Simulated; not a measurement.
# The substitutional impurity Ca_Si in Si3N4 (P6_3/m) at charge 0, part 2 of 2

How does the lattice of Si3N4 (P6_3/m) respond to Ca_Si at charge 0, and which states lie at the filling edge? The model is a cell of 126 host atoms with 1 Si taken out and 1 Ca put in.

Plane-wave PAW DFT, PBEsol; relaxation and single points of a defect supercell.

So far: Starting point; Geometry, PBEsol.

## Step 3: Single point on the relaxed structure

Level of this step: plane-wave PAW DFT, PBEsol; single point of a neutral defect supercell on the structure relaxed with PBEsol; PAW set soft_1.

The relaxed structure is kept and the sampling changed to a 2×2×2 shifted mesh. This run also reports how far each state near the gap is spread, and the spin density at the nuclei.

The sampling is now a 2×2×2 shifted mesh.

The input, q0_M2.point/input.yaml:

```yaml
crystal:
  checkpoint: "../q0_M2.relax.run"
  host: checkpoint
basis:
  ecutwfc: 420
  xc_grid: 2
hamiltonian:
  xc: pbesol
  pseudopotentials: { kind: paw, paw: { folder: soft_1 }, xc_functional: pbe }
kpoints:
  mp_grid: { grid: [2, 2, 2], shift: [0.5, 0.5, 0.5] }
magnetization:
  spin_polarized: true
  initial_magnetization: 2
  spin_locking: { lock_magnetization: hard }
scf:
  occupations: { method: fermi_dirac, width: 0.01 }
  max_iter: 60
output:
  forces: true
  eigenvalues: true
  charged_corrections:
    epsilon: [4.29, 4.29, 4.37]
    static_epsilon: [8.29, 8.29, 8.25]
    defect_position: [0.352834, 0.473222, 0.583333]
  eigenstates: { localisation: true }
  populations: true
  efg: {}
  band_densities: [{ bands: [v1, v1] }, { bands: [c1, c1] }]
  write_density: true
  write_potential: true
  volumetric_format: npy
checkpoint:
  read: "../q0_M2.relax.run"
  write: "../q0_M2.point.run"
  compress: false
  write_wavefunctions: false
  write_every: 100000
```

The run is started by

```console
> dft run input.yaml --threads 4 --pin off --max-ram 15073MiB --backend cpu --events-out ev --progress --plain --runs-dir out
```

Numbers of over 12 decimals in the logs are rounded to 6 here.

Log:

```text
[...]
crystal.checkpoint: the structure is that of <dir>, a `relax` run, at its step 24: its result, under pbesol at a charge of 0 e; 126 atoms read, 0 with a starting moment; crystal.structure_sha256 for this input is
[...]
Crystal: 126 atoms, lattice volume = 1318.628 Å³
Basis set: ecut = 420 eV, 25805 PW (Γ), exchange–correlation on 180×180×120 points (8 copies of the dense FFT grid, shifted against one another)
Bands: 418, of which v1, the nominal top of the filled ones, is band 291 counted from 1 (290 counted from 0)
Symmetry: 1 space group operations
[...]
k-points: 4 of 8 (time reversal used)
[...]
Stability of the state it starts from, as read at its close in the collinear treatment: not read negative (Ritz values of 1 − χ₀K, real part plus size of imaginary part, from 0.95 to 1.1, by its mixing steps under no symmetry); [...]
Starting moments: Σ|m| = 2 μB on 126 of 126 sites; this step starts from the density that it was given
[...]
iter 1 solved again at ethr=7.11e-6 eV; its pass at ethr=3.10e-3 eV (dr2=4.14e-2 eV) is discarded
[...]
SCF iter  12: F=-62129.936733 eV  HF=-62129.936733 eV  |F-HF|=7.71e-10  |Δ(HF+E_count)|=   1.33e-9  Δρ=2.19e-7 (↑1.15e-7 ↓2.19e-7)  dr2=1.21e-9  dr2_m=1.37e-10  M=2.000 μB ∫|m|=2.153 μB  ethr=3.45e-12  ⟨swp⟩=7.0  Hψ=15474  notcnv=0
SCF 1 converged in 12 iterations: F = -62129.936733 eV  dr2 = 1.21e-9
[...]
SCF converged after 12 iterations
[...]
Magnetization: 2.0000 μB (292.0000 up, 290.0000 down)
Absolute magnetization: 2.1560 μB (∫|ρ↑−ρ↓|, with the PAW one-centre terms)
[...]
Per-site moments (μB) at R_I (Å): [(0.000409358, 0.710712), (0.000131664, 0.681716), (-2.522986922847395e-5, 0.708253), [... 123 left out ...]
Free energy (F): -62129.936733 eV
[...]
Internal energy: -62129.934764 eV  (E = F + TS)
E sigma→0 (E₀):  -62129.935749 eV
Entropy (-TS):   -0.001969 eV (-0.016 meV/atom)
Fermi energy:    8.090244 (↑ 10.341630, ↓ 8.082953) eV
[...]
--- Forces (eV/Å), atoms counted from 1 ---
  atom   1  Si     0.03370115    -0.01636147     0.00160816
  atom   2  Si     0.00062998    -0.01486015     0.03132705
  [... 41 atoms left out ...]
  atom  44  Ca    -0.03485030     0.00422804     0.01483133
  [... 4 atoms left out ...]
  atom  49  Si     0.05356772     0.00454117     0.08618990
  [... 12 atoms left out ...]
  atom  62  N      0.01802362    -0.01497461    -0.01842023
  [... 4 atoms left out ...]
  atom  67  N     -0.00950989    -0.00597440     0.00661286
  [... 3 atoms left out ...]
  atom  71  N      0.01610186     0.04636639    -0.00329552
  [... 11 atoms left out ...]
  atom  83  N      0.00376863     0.00595919    -0.00431110
  [... 2 atoms left out ...]
  atom  86  Si    -0.01484058     0.00653001    -0.05194580
  [... 4 atoms left out ...]
  atom  91  Si     0.05987896     0.04868429    -0.07692174
  [... 21 atoms left out ...]
  atom 113  N     -0.01043938     0.04302046     0.00326936
  [... 13 atoms left out ...]
  max |Σ_I F_I| component: 3.20e-5 eV/Å
--- PAW observables at the nuclei: V_zz in 10²¹ V/m², potentials from the cell's mean, atoms counted from 1 ---
  [... 2 lines on atoms farther from the defect left out ...]
  atom   2  Si V_zz =    +2.418994   η = 0.8567   by run symmetry: allowed
            electrostatic potential = -1360.486609 V   contact ρ = 12820.447180 e/Å³   contact ρ_s (e/Å³): all electrons -0.045172, valence -0.044177
  [... 82 lines on atoms farther from the defect left out ...]
  atom  44  Ca V_zz =    +1.087497   η = 0.2528   by run symmetry: allowed
[...]
atom  49  Si V_zz =    -2.452100   η = 0.4800   by run symmetry: allowed
[...]
atom  62  N  V_zz =    -5.852295   η = 0.5284   by run symmetry: allowed
[...]
atom  67  N  V_zz =    -3.426363   η = 0.2149   by run symmetry: allowed
[...]
atom  71  N  V_zz =    -3.725229   η = 0.4538   by run symmetry: allowed
[...]
atom  83  N  V_zz =    -4.125208   η = 0.1089   by run symmetry: allowed
[...]
atom  86  Si V_zz =    +2.378133   η = 0.9926   by run symmetry: allowed
[...]
atom  91  Si V_zz =    -2.462737   η = 0.4927   by run symmetry: allowed
[...]
atom 113  N  V_zz =    -3.829687   η = 0.4152   by run symmetry: allowed
[...]
--- Band table (eV; the first three rows and the last of 8) ---
[...]
[... further k-points left out ...]
--- Löwdin populations: 126 sites ---
  site symbol       q [e]    m [muB]
     0     Si      2.6425    -0.0003
     1     Si      2.6840    -0.0028
  [... 41 atoms left out ...]
    43     Ca      8.2063     0.0099
  [... 4 atoms left out ...]
    48     Si      2.6588    -0.0062
  [... 12 atoms left out ...]
    61      N      5.9152     0.4636
  [... 4 atoms left out ...]
    66      N      5.9800     0.2428
  [... 3 atoms left out ...]
    70      N      6.0403     0.1473
  [... 11 atoms left out ...]
    82      N      5.8993     0.0306
  [... 2 atoms left out ...]
    85     Si      2.6811    -0.0027
  [... 4 atoms left out ...]
    90     Si      2.6579    -0.0061
  [... 21 atoms left out ...]
   112      N      6.0376     0.1443
  [... 13 atoms left out ...]
  spilling = 0.014365 (of n_electrons = 582.000000)
--- Band densities, each state counted as filled ---
  window                                       electrons  max residual (eV)  cut levels
  bands: [v1, v1]                    1.000000 + 1.000000             7.0e-5           0
  bands: [c1, c1]                    1.000000 + 1.000000             1.0e-4           0
```

Elapsed: 12 min, on 4 threads of Intel Xeon Platinum 8259CL at 2.50GHz (Skylake/Cascade Lake), shared host; peak memory 10 GiB.

Reading the cycles: dr2 is the Hartree energy of the density residual (eV), the measure of convergence; HF is the Harris–Foulkes estimate of the energy, which meets the free energy F at convergence.

Under PBEsol at a 2×2×2 shifted mesh the largest force component on this structure is 0.09 eV/Å.

From eigenstates.tsv, first k-point; energies on the run's zero. The participation number counts the atoms that a state is spread over, of 126; bands count from 0.

| spin | band | energy (eV) | occupation | participation | largest share on | share |
| --- | --- | --- | --- | --- | --- | --- |
| down | 284 | 7.722 | 1.00 | 34.0 | N113 | 0.10 |
| down | 285 | 7.747 | 1.00 | 24.5 | N113 | 0.15 |
| down | 286 | 7.762 | 1.00 | 32.9 | N71 | 0.08 |
| down | 287 | 7.887 | 1.00 | 26.6 | N62 | 0.11 |
| down | 288 | 7.926 | 1.00 | 28.2 | N113 | 0.11 |
| down | 289 | 8.007 | 1.00 | 15.4 | N62 | 0.21 |
| down | 290 | 8.114 | 0.04 | 12.6 | N67 | 0.23 |
| down | 291 | 8.343 | 0.00 | 7.7 | N62 | 0.30 |
| down | 292 | 12.627 | 0.00 | 89.0 | Si56 | 0.03 |
| down | 293 | 12.695 | 0.00 | 68.7 | Si56 | 0.05 |
| down | 294 | 12.803 | 0.00 | 96.4 | Si13 | 0.02 |
| up | 286 | 7.689 | 1.00 | 43.3 | N62 | 0.06 |
| up | 287 | 7.744 | 1.00 | 46.3 | N62 | 0.05 |
| up | 288 | 7.812 | 1.00 | 32.4 | N62 | 0.09 |
| up | 289 | 7.841 | 1.00 | 33.1 | N67 | 0.08 |
| up | 290 | 7.925 | 1.00 | 38.4 | N66 | 0.07 |
| up | 291 | 8.000 | 1.00 | 28.7 | N71 | 0.10 |
| up | 292 | 12.616 | 0.00 | 84.9 | Si56 | 0.04 |
| up | 293 | 12.679 | 0.00 | 68.3 | Si56 | 0.05 |
| up | 294 | 12.796 | 0.00 | 96.8 | Si13 | 0.02 |
| up | 295 | 12.839 | 0.00 | 72.0 | Si56 | 0.05 |
| up | 296 | 12.909 | 0.00 | 47.0 | Si4 | 0.06 |

Under PBEsol at the first k-point of a 2×2×2 shifted mesh, the highest filled state is spin down, spread over 15 of 126 atoms, and the lowest empty one, 0.11 eV above it, is spin down, spread over 13 of 126 atoms.

Löwdin populations of the atoms near the centre, and their excess over far atoms of the same element, which can also hold differences between inequivalent host sites (the log counts sites from 0):

| atom | distance from the centre (Å) | electrons | excess |
| --- | --- | --- | --- |
| Ca44 | 0.33 | 8.206 | - |
| N67 | 1.96 | 5.980 | 0.077 |
| N113 | 2.01 | 6.038 | 0.135 |
| N71 | 2.04 | 6.040 | 0.137 |
| N62 | 2.44 | 5.915 | 0.012 |
| Si86 | 2.92 | 2.681 | 0.040 |
| Si2 | 2.94 | 2.684 | 0.043 |
| N83 | 2.99 | 5.899 | -0.004 |

The largest moments in the atoms' spheres: N62 0.29, N76 0.17, N67 0.15, N71 0.09, N113 0.09, N22 0.04 μB.

Isotropic hyperfine couplings from the contact spin densities (Fermi contact term with core polarisation, no dipolar part), the largest:

| atom | isotope | distance from the centre (Å) | contact spin density (e/Å³) | A (MHz) |
| --- | --- | --- | --- | --- |
| Si52 | 29Si | 3.23 | -0.173 | 11.4 |
| Si56 | 29Si | 3.22 | -0.128 | 8.4 |
| N62 | 14N | 2.44 | 0.232 | 5.6 |
| Ca44 | 43Ca | 0.33 | 0.245 | -5.5 |
| Si49 | 29Si | 3.12 | -0.0789 | 5.2 |
| Si91 | 29Si | 3.12 | -0.0772 | 5.1 |
| Si46 | 29Si | 5.59 | -0.0656 | 4.3 |
| Si88 | 29Si | 5.58 | -0.0646 | 4.3 |
| N76 | 14N | 4.66 | 0.144 | 3.5 |
| Si86 | 29Si | 2.92 | -0.0500 | 3.3 |

Spin density in the ab plane at fractional z = 0.583, through the centre, with atoms of Si and Ca and N within 0.45 Å of it.

Ten even steps from '0' (0.00 e/Å³) to '9' (0.46 e/Å³), each cell a mean:
```
0000000000000000000000000000000000000
0000000000000000000000000000000000000
0000000000000000000000000000000000000
0000000000000000000000000000000000000
0000000000000000000000000000000000000
0000000000000000000000000000000000000
0000000000000000000000000000000000000
0000000000000000000000000000000000000
0000000000000000000000000000000000000
0000000000000000000000000000000000000
0000000000000000000000000000000000000
0000000121000000000000000000000000000
0000000341000000000000000000000000000
0000015300000000000000000000000000000
0000012000000000000000000000000000000
0000000000012310000000000000000000000
0000000000159400000000000000000000000
0000000000069300000000000000000000000
0000000000264100000000000000000000000
0000000000000000000000000000000000000
0000000010000000000000000000000000000
0000000462000000000000000000000000000
0000025210000000000000000000000000000
0000122000000000000000000000000000000
```
Columns run along a (13.2 Å), rows up along b (13.2 Å). Atoms in or near the plane, at fractional coordinates: Si at (0.02, 0.81), Ca at (0.36, 0.45), Si at (0.69, 0.14), Si at (0.18, 0.19), Si at (0.53, 0.88), Si at (0.86, 0.55), Si at (0.12, 0.65), Si at (0.46, 0.30), Si at (0.79, 0.98), N at (0.00, 0.67), N at (0.32, 0.28), N at (0.67, 0.00), N at (0.20, 0.45), N at (0.54, 0.12) and more.

Electrostatic potential energy in the ab plane at fractional z = 0.583, through the centre, with atoms of Si and Ca and N within 0.45 Å of it. With pseudopotentials it is smooth inside the atoms' cores, unlike the true potential.

Ten even steps from '0' (-41 eV) to '9' (13 eV), each cell a mean:
```
9999999999999999999887631363463589999
9999999999999999986433678863346899999
8767899999999999863552689987889999999
3324899997688999742336899999999975686
5526899730179999866543699999998500352
3468998401699999997201699999997313652
4578766668999999996337999999999889876
0264332689999999999889999999999999862
2543634799999999999999999999999987731
8742358999999999999999999999997433577
9877899999999988899999998999873552589
9999999768997545789997678999852335899
9999983016862002799730169999875544699
9999951148730016898401599999997300599
9999987899754578877668999999997225899
9999999999887787432379999999999889999
9999999988841254463489999999999999999
9999987556400363335899999999999999999
9999843425657887678999999877889999999
9998525447999999999977885322689998668
9998533568999999997301543643799951038
9998873126999999985114642347999721379
9999940048999999998789875458865667999
9999965689999999999999851036333379999
```
Columns run along a (13.2 Å; values clipped at the 3rd and 97th percentile), rows up along b (13.2 Å). Atoms in or near the plane, at fractional coordinates: Si at (0.02, 0.81), Ca at (0.36, 0.45), Si at (0.69, 0.14), Si at (0.18, 0.19), Si at (0.53, 0.88), Si at (0.86, 0.55), Si at (0.12, 0.65), Si at (0.46, 0.30), Si at (0.79, 0.98), N at (0.00, 0.67), N at (0.32, 0.28), N at (0.67, 0.00), N at (0.20, 0.45), N at (0.54, 0.12) and more.

Valence density in the ab plane at fractional z = 0.583, through the centre, with atoms of Si and Ca and N within 0.45 Å of it. It is the smooth field of the valence electrons, not physical close to the nuclei.

Values in e/Å³, 13 rows by 16 columns, each cell a mean:
```
0.0 0.1 0.2 0.1 0.1 0.1 0.1 0.1 0.2 0.8 1.9 0.8 0.2 0.2 0.1 0.0
0.2 0.2 0.1 0.1 0.4 0.2 0.1 0.2 0.2 0.4 0.2 0.1 0.2 0.2 0.5 0.4
0.2 0.2 0.2 1.8 2.3 0.3 0.1 0.3 1.6 1.8 0.2 0.1 0.1 1.4 2.8 0.8
1.6 0.5 0.5 1.4 0.5 0.0 0.0 0.4 2.0 1.0 0.1 0.1 0.2 0.8 0.6 0.7
2.1 0.4 0.2 0.2 0.0 0.0 0.0 0.1 0.2 0.1 0.1 0.1 0.1 0.1 0.4 2.1
0.2 0.2 0.2 0.1 0.1 0.1 0.1 0.1 0.1 0.1 0.2 0.1 0.2 0.2 0.4 0.5
0.1 0.1 0.7 2.0 0.6 2.1 2.7 0.2 0.7 2.0 0.6 0.1 0.2 0.5 1.2 0.3
0.1 0.2 1.5 1.6 0.7 3.5 1.5 0.3 1.7 1.6 0.2 0.0 0.2 2.0 2.4 0.3
0.1 0.1 0.2 0.1 0.3 1.2 0.7 0.3 0.4 0.1 0.0 0.0 0.2 0.5 0.3 0.1
0.1 0.1 0.2 0.3 1.7 2.5 0.7 0.2 0.2 0.1 0.0 0.1 0.1 0.1 0.1 0.1
0.2 0.2 0.2 0.4 0.5 0.2 0.1 0.1 0.6 1.0 0.4 0.2 0.2 0.1 0.8 0.9
0.1 0.1 1.1 2.1 0.4 0.1 0.1 0.5 2.6 1.8 0.4 0.4 0.2 0.8 2.8 1.0
0.0 0.2 1.7 1.5 0.2 0.1 0.1 0.2 0.5 0.3 1.9 1.9 0.4 0.6 0.4 0.1
```
Columns run along a (13.2 Å), rows up along b (13.2 Å). Atoms in or near the plane, at fractional coordinates: Si at (0.02, 0.81), Ca at (0.36, 0.45), Si at (0.69, 0.14), Si at (0.18, 0.19), Si at (0.53, 0.88), Si at (0.86, 0.55), Si at (0.12, 0.65), Si at (0.46, 0.30), Si at (0.79, 0.98), N at (0.00, 0.67), N at (0.32, 0.28), N at (0.67, 0.00), N at (0.20, 0.45), N at (0.54, 0.12) and more.

## Step 4: What came out

```yaml
charge: 0
total_moment: 2.00 μB, locked in the input
energy_gained_in_the_first_finished_relaxation_of_this_state_as_set_up: 11.27 eV, from the randomly displaced start
largest_displacement_from_the_ideal_sites: 0.71 Å
neighbours_of_ca44: N 2.10, N 2.12, N 2.13, N 2.17, N 2.76, Si 2.89, Si 2.93 Å
move_of_ca44_off_its_site: 0.33 Å
highest_filled_state_at_the_first_k_point: spin down, spread over 15 of 126 atoms
lowest_empty_state_at_the_first_k_point: 0.11 eV above it, spin down, spread over 13 of 126 atoms
largest_moment_in_an_atom_s_sphere: 0.29 μB on N62
largest_contact_hyperfine_coupling: 11.4 MHz (29Si, Si52)
```

What this shows: At charge 0 the cell relaxes by 11.27 eV from its start (a figure that depends in part on that start) in its first finished relaxation; after the last one (PBEsol) atoms stand up to 0.71 Å from the ideal sites; at the first k-point the highest filled state is spread over 15 of 126 atoms and the lowest empty one lies 0.11 eV above it. place-levels (PBEsol) holds charge 0 at 2 μB (lowest) and 0 μB (0.04 eV over the lowest), and puts (+1/0) at -0.06 eV (with band filling) and (0/−1) at 0.15 eV above the valence top, with a gap of 4.19 eV. The energy fell by 11.265 eV from the randomly displaced start; against the sites as typed, N62 ends farthest off, by 0.71 Å, once the mean shift is taken out. Keep in mind: the images are only 8.7 Å apart; PBEsol makes the gap too small and tends to spread out bound carriers.

[Logs are printed without paths, hosts, clocks, repeated set-up lines and the standing remarks that a program may print on its own settings, such as how far it seeks lower states.]

[Hosts, paths, dates, database ids (printed as entryN), source tags and the programs' standing remarks are cut or masked in the printed files.]

[A defect's name tells the site on which it was built; relaxed atoms can leave that site.]

[For some hosts the program warned that the k-mesh of the response run may be too coarse for force constants and the static dielectric constant; such warnings are not shown here.]
